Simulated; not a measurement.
# Collinear magnetic orders of SrFe2As2

Wanted: the moments of SrFe2As2 and the energy of each order that was tried.

Method: PBE; plane-wave spin-polarised DFT, collinear, PAW, self-consistent single point; PAW set soft_1.

Report form: the programs' logs are mostly left out.

In doubt: couplings from runs with rigid moments are approximate, which bears on exchange couplings and what follows from them.

### 1. Starting point

It takes space group I4/mmm (No. 139, tetragonal). Conventional cell: a = 3.924 Å, b = 3.924 Å, c = 12.364 Å, α = 90.00°, β = 90.00°, γ = 90.00°. Nearest to Sr lie 8 As at 3.27 Å and 8 Fe at 3.66 Å. Fe has 4 As at 2.39 Å and 4 Fe at 2.77 Å and 4 Sr at 3.66 Å nearest. As has 4 Fe at 2.39 Å and 4 Sr at 3.27 Å nearest. Farther neighbours are not listed.

Structure file:

```cif
data_structure
_symmetry_space_group_name_H-M 'I4/mmm'
_symmetry_Int_Tables_number 139
_cell_length_a 3.9243
_cell_length_b 3.9243
_cell_length_c 12.3644
_cell_angle_alpha 90.000
_cell_angle_beta 90.000
_cell_angle_gamma 90.000
_cell_volume 190.41
loop_
_atom_site_label
_atom_site_type_symbol
_atom_site_symmetry_multiplicity
_atom_site_Wyckoff_symbol
_atom_site_fract_x
_atom_site_fract_y
_atom_site_fract_z
_atom_site_occupancy
Sr1 Sr 2 a 0.00000 0.00000 0.00000 1
Fe1 Fe 4 d 0.50000 0.00000 0.25000 1
As1 As 4 e 0.00000 0.00000 0.36000 1
```

### 2. Start 1: ferro ++

The first start has every moment pointing the same way.

The input, input.yaml:

```yaml
crystal:
  lattice:
    - [-1.96215, 1.96215, 6.1822]
    - [1.96215, -1.96215, 6.1822]
    - [1.96215, 1.96215, -6.1822]
  atoms:
    - { symbol: Sr, position: [0.0, 0.0, 0.0] }
    - { symbol: Fe, position: [0.25, 0.75, 0.5], spin: 2.8 }
    - { symbol: Fe, position: [0.75, 0.25, 0.5], spin: 2.8 }
    - { symbol: As, position: [0.36, 0.36, 0.0] }
    - { symbol: As, position: [0.64, 0.64, 0.0] }
magnetization:
  spin_polarized: true
kpoints:
  mp_grid: { grid: [12, 12, 12] }
hamiltonian:
  xc: pbe
  pseudopotentials: { kind: paw, paw: { folder: soft_1 } }
scf:
  occupations: { method: fermi_dirac, width: 0.05 }
  lower_state_search: "off"
checkpoint:
  write: ground.run
  compress: false
  write_wavefunctions: false
  write_every: 100000
output:
  write_density: true
  write_potential: true
  elf: true
  volumetric_format: npy
```

The run is started by

```sh
$ dft run input.yaml --threads 4 --pin off --max-ram 8192MiB --backend cpu --events-out ev --progress --plain --runs-dir out
```

Wall time 6 min (4 threads of Arm Neoverse V2, shared host); peak memory 3.3 GiB; 23 min of CPU time.

Site moment by atom:

```
atom  site moment (μB)
 Sr1             0.004
 Fe2             0.635
 Fe3             0.635
 As4            -0.035
 As5            -0.035
```

The run ends ferromagnetic, with moments up to 0.635 μB.

Spin density in the ac plane of the conventional cell at fractional y = 0.000, with atoms of Sr and Fe and As within 0.2 Å of it.

Values in units of 1e-1 e/Å³, 24 rows by 14 columns, each cell a mean:
```
 0.0  0.0  0.0  0.0  0.0  0.0  0.0  0.0  0.0  0.0  0.0  0.0  0.0  0.0
 0.0  0.0  0.0  0.0  0.0  0.0  0.0  0.0  0.0  0.0  0.0  0.0  0.0  0.0
 0.0  0.0  0.0  0.0  0.0  0.0  0.0  0.0  0.0  0.0  0.0  0.0  0.0  0.0
 0.0  0.0  0.0  0.0  0.0  0.1  0.1  0.1  0.1  0.1  0.0  0.0  0.0  0.0
 0.0  0.0  0.0  0.1  0.3  0.8  1.1  1.0  1.0  0.6  0.2  0.0  0.0  0.0
 0.0  0.0  0.0  0.1  0.8  3.3  7.9  9.8  6.0  1.9  0.4  0.1  0.0  0.0
-0.1 -0.1  0.0  0.1  0.6  2.6  5.6  6.6  4.4  1.6  0.3  0.0 -0.1 -0.1
-0.1 -0.1 -0.1  0.0  0.1  0.3  0.3  0.2  0.3  0.2  0.0 -0.1 -0.1 -0.1
 0.1  0.0 -0.1 -0.1  0.0  0.0  0.0  0.0  0.0  0.0  0.0 -0.1  0.0  0.0
 0.0  0.0 -0.1  0.0  0.0  0.0  0.0  0.0  0.0  0.0  0.0  0.0 -0.1  0.0
 0.0  0.0  0.0  0.0  0.0  0.0  0.0  0.0  0.0  0.0  0.0  0.0  0.0  0.0
 0.0  0.0  0.0  0.0  0.0  0.0  0.0  0.0  0.0  0.0  0.0  0.0  0.0  0.0
 0.0  0.0  0.0  0.0  0.0  0.0  0.0  0.0  0.0  0.0  0.0  0.0  0.0  0.0
-0.1 -0.1  0.0  0.0  0.0  0.0  0.0  0.0  0.0  0.0  0.0  0.0  0.0 -0.1
 0.0  0.0 -0.1  0.0  0.0  0.0  0.0  0.0  0.0  0.0  0.0 -0.1  0.0  0.0
 0.0  0.0 -0.1 -0.1  0.0  0.0  0.1  0.1  0.1  0.0  0.0 -0.1 -0.1  0.0
-0.1 -0.1 -0.1  0.0  0.2  0.7  1.1  1.0  1.0  0.5  0.1 -0.1 -0.1 -0.1
-0.1 -0.1  0.0  0.1  0.7  3.4  7.9  9.8  6.1  2.0  0.3  0.0  0.0 -0.1
 0.0  0.0  0.0  0.1  0.7  2.6  5.5  6.5  4.4  1.6  0.3  0.1  0.0  0.0
 0.0  0.0  0.0  0.1  0.2  0.3  0.3  0.2  0.4  0.3  0.1  0.0  0.0  0.0
 0.0  0.0  0.0  0.0  0.0  0.0  0.0  0.0  0.0  0.0  0.0  0.0  0.0  0.0
 0.0  0.0  0.0  0.0  0.0  0.0  0.0  0.0  0.0  0.0  0.0  0.0  0.0  0.0
 0.0  0.0  0.0  0.0  0.0  0.0  0.0  0.0  0.0  0.0  0.0  0.0  0.0  0.0
 0.0  0.0  0.0  0.0  0.0  0.0  0.0  0.0  0.0  0.0  0.0  0.0  0.0  0.0
```
Columns run along a (3.9 Å), rows up along c (12.4 Å), edges of the conventional cell, whose origin can differ from the input's. Atoms in or near the plane, at fractional coordinates: Sr at (0.00, 0.00), Fe at (0.50, 0.25), Fe at (0.50, 0.75), As at (0.00, 0.36), As at (0.00, 0.64).

Valence density in the ac plane of the conventional cell at fractional y = 0.000, with atoms of Sr and Fe and As within 0.2 Å of it. It is the smooth field of the valence electrons, not physical close to the nuclei.

Ten steps, logarithmic in the rise over the least value, from '0' (0 e/Å³) to '9' (34 e/Å³), each cell a mean:
```
44320000001344
32100000000122
00000000000000
00000001000000
00001345420000
00013689751100
11112578742111
65211223211236
98421000011269
65210000001135
11100000000011
00000000000000
00000000000000
22110000000112
86311000001247
97421111111258
43211345421224
11113689752111
00012578741000
00000123210000
00000000000000
10000000000001
33210000000133
44420000001344
```
Columns run along a (3.9 Å), rows up along c (12.4 Å), edges of the conventional cell, whose origin can differ from the input's. Atoms in or near the plane, at fractional coordinates: Sr at (0.00, 0.00), Fe at (0.50, 0.25), Fe at (0.50, 0.75), As at (0.00, 0.36), As at (0.00, 0.64).

ELF in the ac plane of the conventional cell at fractional y = 0.000, with atoms of Sr and Fe and As within 0.2 Å of it. It is the smooth field of the valence electrons, not physical close to the nuclei.

Values, 24 rows by 14 columns, each cell a mean:
```
0.47 0.68 0.82 0.69 0.27 0.06 0.04 0.05 0.04 0.11 0.46 0.78 0.79 0.58
0.74 0.68 0.53 0.26 0.09 0.08 0.12 0.14 0.11 0.07 0.14 0.38 0.61 0.71
0.17 0.14 0.09 0.08 0.13 0.19 0.23 0.24 0.22 0.17 0.11 0.08 0.11 0.16
0.09 0.11 0.13 0.16 0.18 0.20 0.21 0.21 0.20 0.19 0.17 0.15 0.12 0.10
0.18 0.19 0.19 0.15 0.15 0.22 0.31 0.35 0.28 0.19 0.14 0.17 0.19 0.18
0.32 0.31 0.26 0.17 0.24 0.43 0.69 0.78 0.59 0.34 0.18 0.20 0.29 0.31
0.49 0.50 0.47 0.32 0.26 0.37 0.58 0.65 0.49 0.31 0.25 0.39 0.49 0.49
0.28 0.39 0.55 0.56 0.39 0.26 0.25 0.25 0.24 0.29 0.47 0.58 0.50 0.33
0.10 0.21 0.48 0.63 0.58 0.41 0.27 0.24 0.32 0.48 0.62 0.59 0.37 0.14
0.40 0.51 0.64 0.68 0.61 0.43 0.27 0.23 0.32 0.51 0.65 0.67 0.59 0.45
0.68 0.68 0.66 0.59 0.43 0.25 0.13 0.11 0.17 0.32 0.51 0.63 0.67 0.68
0.38 0.36 0.32 0.25 0.16 0.09 0.05 0.04 0.06 0.11 0.20 0.29 0.34 0.37
0.50 0.48 0.44 0.35 0.23 0.12 0.07 0.06 0.08 0.16 0.28 0.39 0.46 0.49
0.66 0.68 0.70 0.66 0.52 0.32 0.18 0.15 0.22 0.40 0.59 0.68 0.70 0.67
0.25 0.38 0.57 0.66 0.61 0.45 0.29 0.25 0.34 0.52 0.65 0.64 0.50 0.31
0.11 0.23 0.48 0.62 0.54 0.36 0.24 0.22 0.27 0.43 0.59 0.59 0.38 0.15
0.40 0.48 0.56 0.49 0.32 0.26 0.32 0.35 0.29 0.27 0.39 0.54 0.53 0.43
0.45 0.45 0.39 0.25 0.26 0.43 0.68 0.78 0.58 0.35 0.22 0.31 0.43 0.45
0.26 0.25 0.22 0.16 0.21 0.37 0.58 0.65 0.49 0.29 0.16 0.18 0.24 0.26
0.15 0.17 0.18 0.16 0.15 0.18 0.24 0.25 0.21 0.16 0.15 0.17 0.17 0.16
0.07 0.08 0.10 0.14 0.18 0.21 0.23 0.23 0.22 0.20 0.17 0.12 0.09 0.07
0.35 0.29 0.17 0.09 0.10 0.15 0.20 0.22 0.19 0.13 0.08 0.12 0.22 0.32
0.77 0.78 0.69 0.42 0.13 0.06 0.09 0.10 0.08 0.07 0.22 0.56 0.75 0.78
0.26 0.57 0.81 0.76 0.33 0.07 0.04 0.04 0.04 0.13 0.54 0.82 0.76 0.43
```
Columns run along a (3.9 Å), rows up along c (12.4 Å), edges of the conventional cell, whose origin can differ from the input's. Atoms in or near the plane, at fractional coordinates: Sr at (0.00, 0.00), Fe at (0.50, 0.25), Fe at (0.50, 0.75), As at (0.00, 0.36), As at (0.00, 0.64).

### 3. Order 2, typed as antiferro +−

Now an order with opposed moments, at the same cutoff and smearing.

input.yaml, the sections that differ from step 2:

```yaml
crystal:
  lattice:
    - [-1.96215, 1.96215, 6.1822]
    - [1.96215, -1.96215, 6.1822]
    - [1.96215, 1.96215, -6.1822]
  atoms:
    - { symbol: Sr, position: [0.0, 0.0, 0.0] }
    - { symbol: Fe, position: [0.25, 0.75, 0.5], spin: 2.8 }
    - { symbol: Fe, position: [0.75, 0.25, 0.5], spin: -2.8 }
    - { symbol: As, position: [0.36, 0.36, 0.0] }
    - { symbol: As, position: [0.64, 0.64, 0.0] }
# magnetization, kpoints, hamiltonian, scf, checkpoint: as in step 2
# output: removed
```

Run time: 62 s. Hardware: 4 threads; peak memory 1.1 GiB; 4.1 min of CPU time.

Site moment by atom:

```
atom  site moment (μB)
 Sr1              0.00
 Fe2              1.74
 Fe3             -1.74
 As4              0.00
 As5              0.00
```

The run ends antiferromagnetic, with moments up to 1.74 μB, 23.6 meV an atom below the first run in free energy.

### 4. Order 3, typed as antiferro q=(0,0,1/2) +−−+

Wavevectors q are in fractions of the reciprocal vectors of the first cell as typed.

The cell is doubled to 10 atoms to hold this order.

input.yaml, the sections that differ from step 3:

```yaml
crystal:
  lattice:
    - [-1.96215, 1.96215, 6.1822]
    - [1.96215, -1.96215, 6.1822]
    - [3.9243, 3.9243, -12.3644]
  atoms:
    - { symbol: Sr, position: [0.0, 0.0, 0.0] }
    - { symbol: Sr, position: [0.0, 0.0, 0.5] }
    - { symbol: Fe, position: [0.25, 0.75, 0.25], spin: 2.8 }
    - { symbol: Fe, position: [0.25, 0.75, 0.75], spin: -2.8 }
    - { symbol: Fe, position: [0.75, 0.25, 0.25], spin: -2.8 }
    - { symbol: Fe, position: [0.75, 0.25, 0.75], spin: 2.8 }
    - { symbol: As, position: [0.36, 0.36, 0.0] }
    - { symbol: As, position: [0.36, 0.36, 0.5] }
    - { symbol: As, position: [0.64, 0.64, 0.0] }
    - { symbol: As, position: [0.64, 0.64, 0.5] }
kpoints:
  mp_grid: { grid: [12, 12, 6] }
# magnetization, hamiltonian, scf, checkpoint: as in step 3
```

The job ended after 73 s (4 threads; peak memory 2.9 GiB).

Site moment by atom:

```
atom  site moment (μB)
 Sr1              0.00
 Sr2              0.00
 Fe3              1.96
 Fe4             -1.96
 Fe5             -1.96
 Fe6              1.96
 As7              0.00
 As8              0.00
 As9              0.00
As10              0.00
```

The run ends antiferromagnetic, with moments up to 1.96 μB, 57.0 meV an atom below the first run in free energy.

### 5. Start 4: antiferro q=(1/2,1/2,1/2) +−−+

The density is converged from the given moments; the state reached depends on that start.

This order needs a doubled cell of 10 atoms.

This run holds the same structure in another cell (a 6.776 → 13.553 Å, b 6.776 → 12.364 Å, c 13.553 → 3.924 Å, α 146.3 → 90.0°, β 146.3 → 73.2°, γ 48.3 → 24.2°).

input.yaml, the sections that differ from step 4:

```yaml
crystal:
  lattice:
    - [-3.9243, 3.9243, 12.3644]
    - [0.0, 0.0, 12.3644]
    - [0.0, 3.9243, 0.0]
  atoms:
    - { symbol: Sr, position: [0.0, 0.0, 0.0] }
    - { symbol: Sr, position: [0.5, 0.0, 0.0] }
    - { symbol: Fe, position: [0.5, 0.75, 0.5], spin: 2.8 }
    - { symbol: Fe, position: [0.0, 0.75, 0.5], spin: -2.8 }
    - { symbol: Fe, position: [0.0, 0.25, 0.5], spin: -2.8 }
    - { symbol: Fe, position: [0.5, 0.25, 0.5], spin: 2.8 }
    - { symbol: As, position: [0.0, 0.36, 0.0] }
    - { symbol: As, position: [0.5, 0.36, 0.0] }
    - { symbol: As, position: [0.0, 0.64, 0.0] }
    - { symbol: As, position: [0.5, 0.64, 0.0] }
kpoints:
  mp_grid: { grid: [6, 12, 12] }
# magnetization, hamiltonian, scf, checkpoint: as in step 4
```

It took 43 s on 4 threads; peak memory 2.2 GiB.

The run ends antiferromagnetic, with moments up to 1.69 μB, 17.7 meV an atom below the first run in free energy.

### 6. Run 5 (antiferro q=(1/2,1/2,1/2) +−+−)

The cell is doubled to 10 atoms to hold this order.

Changes to input.yaml since step 5:

```diff
@@ -10,4 +10,4 @@
     - { symbol: Fe, position: [0.0, 0.75, 0.5], spin: -2.8 }
-    - { symbol: Fe, position: [0.0, 0.25, 0.5], spin: -2.8 }
-    - { symbol: Fe, position: [0.5, 0.25, 0.5], spin: 2.8 }
+    - { symbol: Fe, position: [0.0, 0.25, 0.5], spin: 2.8 }
+    - { symbol: Fe, position: [0.5, 0.25, 0.5], spin: -2.8 }
     - { symbol: As, position: [0.0, 0.36, 0.0] }
```

Run time: 7.4 min. Hardware: 4 threads; peak memory 5 GiB.

Residual by cycle:

cycle, log10 residual and a bar from the least value:
```
        1        1.4 ##############################
        5       -1.0 ######################
        9       -0.8 #######################
       14       -2.5 #################
       18       -3.0 ###############
       22       -3.1 ###############
       26       -3.0 ###############
       30       -3.0 ###############
       34       -3.1 ###############
       39       -2.9 ###############
       43       -2.6 ################
       47       -7.5
```

The run was cut off at its time limit.

After 47 cycles the residual stands at 2.9e-8.

### 7. Start 6: antiferro q=(0,0,1/2) +−+−

The cell is doubled to 10 atoms to hold this order.

input.yaml, the sections that differ from step 6:

```yaml
crystal:
  lattice:
    - [-1.96215, 1.96215, 6.1822]
    - [1.96215, -1.96215, 6.1822]
    - [3.9243, 3.9243, -12.3644]
  atoms:
    - { symbol: Sr, position: [0.0, 0.0, 0.0] }
    - { symbol: Sr, position: [0.0, 0.0, 0.5] }
    - { symbol: Fe, position: [0.25, 0.75, 0.25], spin: 2.8 }
    - { symbol: Fe, position: [0.25, 0.75, 0.75], spin: -2.8 }
    - { symbol: Fe, position: [0.75, 0.25, 0.25], spin: 2.8 }
    - { symbol: Fe, position: [0.75, 0.25, 0.75], spin: -2.8 }
    - { symbol: As, position: [0.36, 0.36, 0.0] }
    - { symbol: As, position: [0.36, 0.36, 0.5] }
    - { symbol: As, position: [0.64, 0.64, 0.0] }
    - { symbol: As, position: [0.64, 0.64, 0.5] }
kpoints:
  mp_grid: { grid: [12, 12, 6] }
# magnetization, hamiltonian, scf, checkpoint: as in step 6
```

Wall time 81 s (4 threads); peak memory 2.9 GiB.

The run ends antiferromagnetic, with moments up to 1.94 μB, 52.1 meV an atom below the first run in free energy.

### 8. Energies of the orders

Lowest of the starts tried; no proof of the ground state. Ranking, by row:

```
                   typed order        final state  order kept  energy over the lowest (meV an atom)  energy (meV a magnetic atom)  largest moment (μB)  net moment (μB a cell)  atoms
    antiferro q=(0,0,1/2) +--+  antiferromagnetic         yes                                     0                             0                1.964                       0     10
    antiferro q=(0,0,1/2) +-+-  antiferromagnetic         yes                                 4.879                          12.2                1.936                       0     10
                  antiferro +-  antiferromagnetic         yes                                 33.39                         83.47                1.744                       0      5
antiferro q=(1/2,1/2,1/2) +--+  antiferromagnetic         yes                                 39.32                         98.29                1.695                       0     10
                      ferro ++      ferromagnetic         yes                                 56.98                         142.5                0.635                   1.219      5
```

### 9. Check by the couplings

Couplings from a run on the lowest state (rigid moments), the nearest shells, then any above a tenth of the largest J:

```
 pair  distance (Å)  mean J (meV)  range within the shell (meV)
Fe–Fe          2.77         -11.1                            31
Fe–Fe          3.92         -10.9                             0
Fe–Fe          5.55         -1.69                           2.3
Fe–Fe          6.18         -1.82                             0
Fe–Fe          6.20          1.15                           2.2
Fe–Fe          6.78        -0.176                          0.88
Fe–Fe          7.32        -0.183                          0.43
Fe–Fe          7.85         0.133                             0
```

With E = −Σ J e·e over ordered pairs, summed pair by pair out to 10.01 Å, the orders cost (meV a magnetic atom):

```
                   typed order  self-consistent  from the couplings
    antiferro q=(0,0,1/2) +--+              0.0                 0.0
    antiferro q=(0,0,1/2) +-+-             12.2               145.7
                  antiferro +-             83.5               119.2
antiferro q=(1/2,1/2,1/2) +--+             98.3               124.2
                      ferro ++            142.5               198.3
```

### 10. Outcome

```yaml
lowest_state_found: antiferromagnetic (typed antiferro q=(0,0,1/2) +−−+)
largest_site_moment_in_that_state: 1.96 μB
net_moment_a_cell_in_that_state: 0 μB
next_state: antiferromagnetic, 12.2 meV a magnetic atom higher
```

In words: Of the runs that finished, the antiferromagnetic state from the start «antiferro q=(0,0,1/2) +−−+» lies lowest, with moments up to 1.96 μB, 12 meV a magnetic atom below the next, another antiferromagnetic state. The couplings rank the orders otherwise than the self-consistent runs; why was not tested. Not in the ranking, since the run did not finish: «antiferro q=(1/2,1/2,1/2) +−+−».

To bear in mind: Only free energies at a smearing of 0.05 eV are compared; with states at the Fermi level the differences shift at zero width. Only 5 distinct end states were reached, which is no proof of the ground state: further patterns and wavevectors are not in the ranking. The cell is a database entry; whether it is the phase that this substance takes at low temperature was not checked, so the results belong to this structure alone. The program's own search for lower states was off in the run that this rests on.

[Logs and program files are shortened in this print: banners, set-up blocks, solver, clock and traceback lines can be left out without a mark of their own.]

[Logs are printed without paths, hosts, clocks, repeated set-up lines and the standing remarks that a program may print on its own settings, such as how far it seeks lower states.]

[Hosts, paths, dates, database ids (printed as entryN), source tags and the programs' standing remarks are cut or masked in the printed files.]

[Where a cell is said to come from a database of computed structures, the database is the Materials Project.]
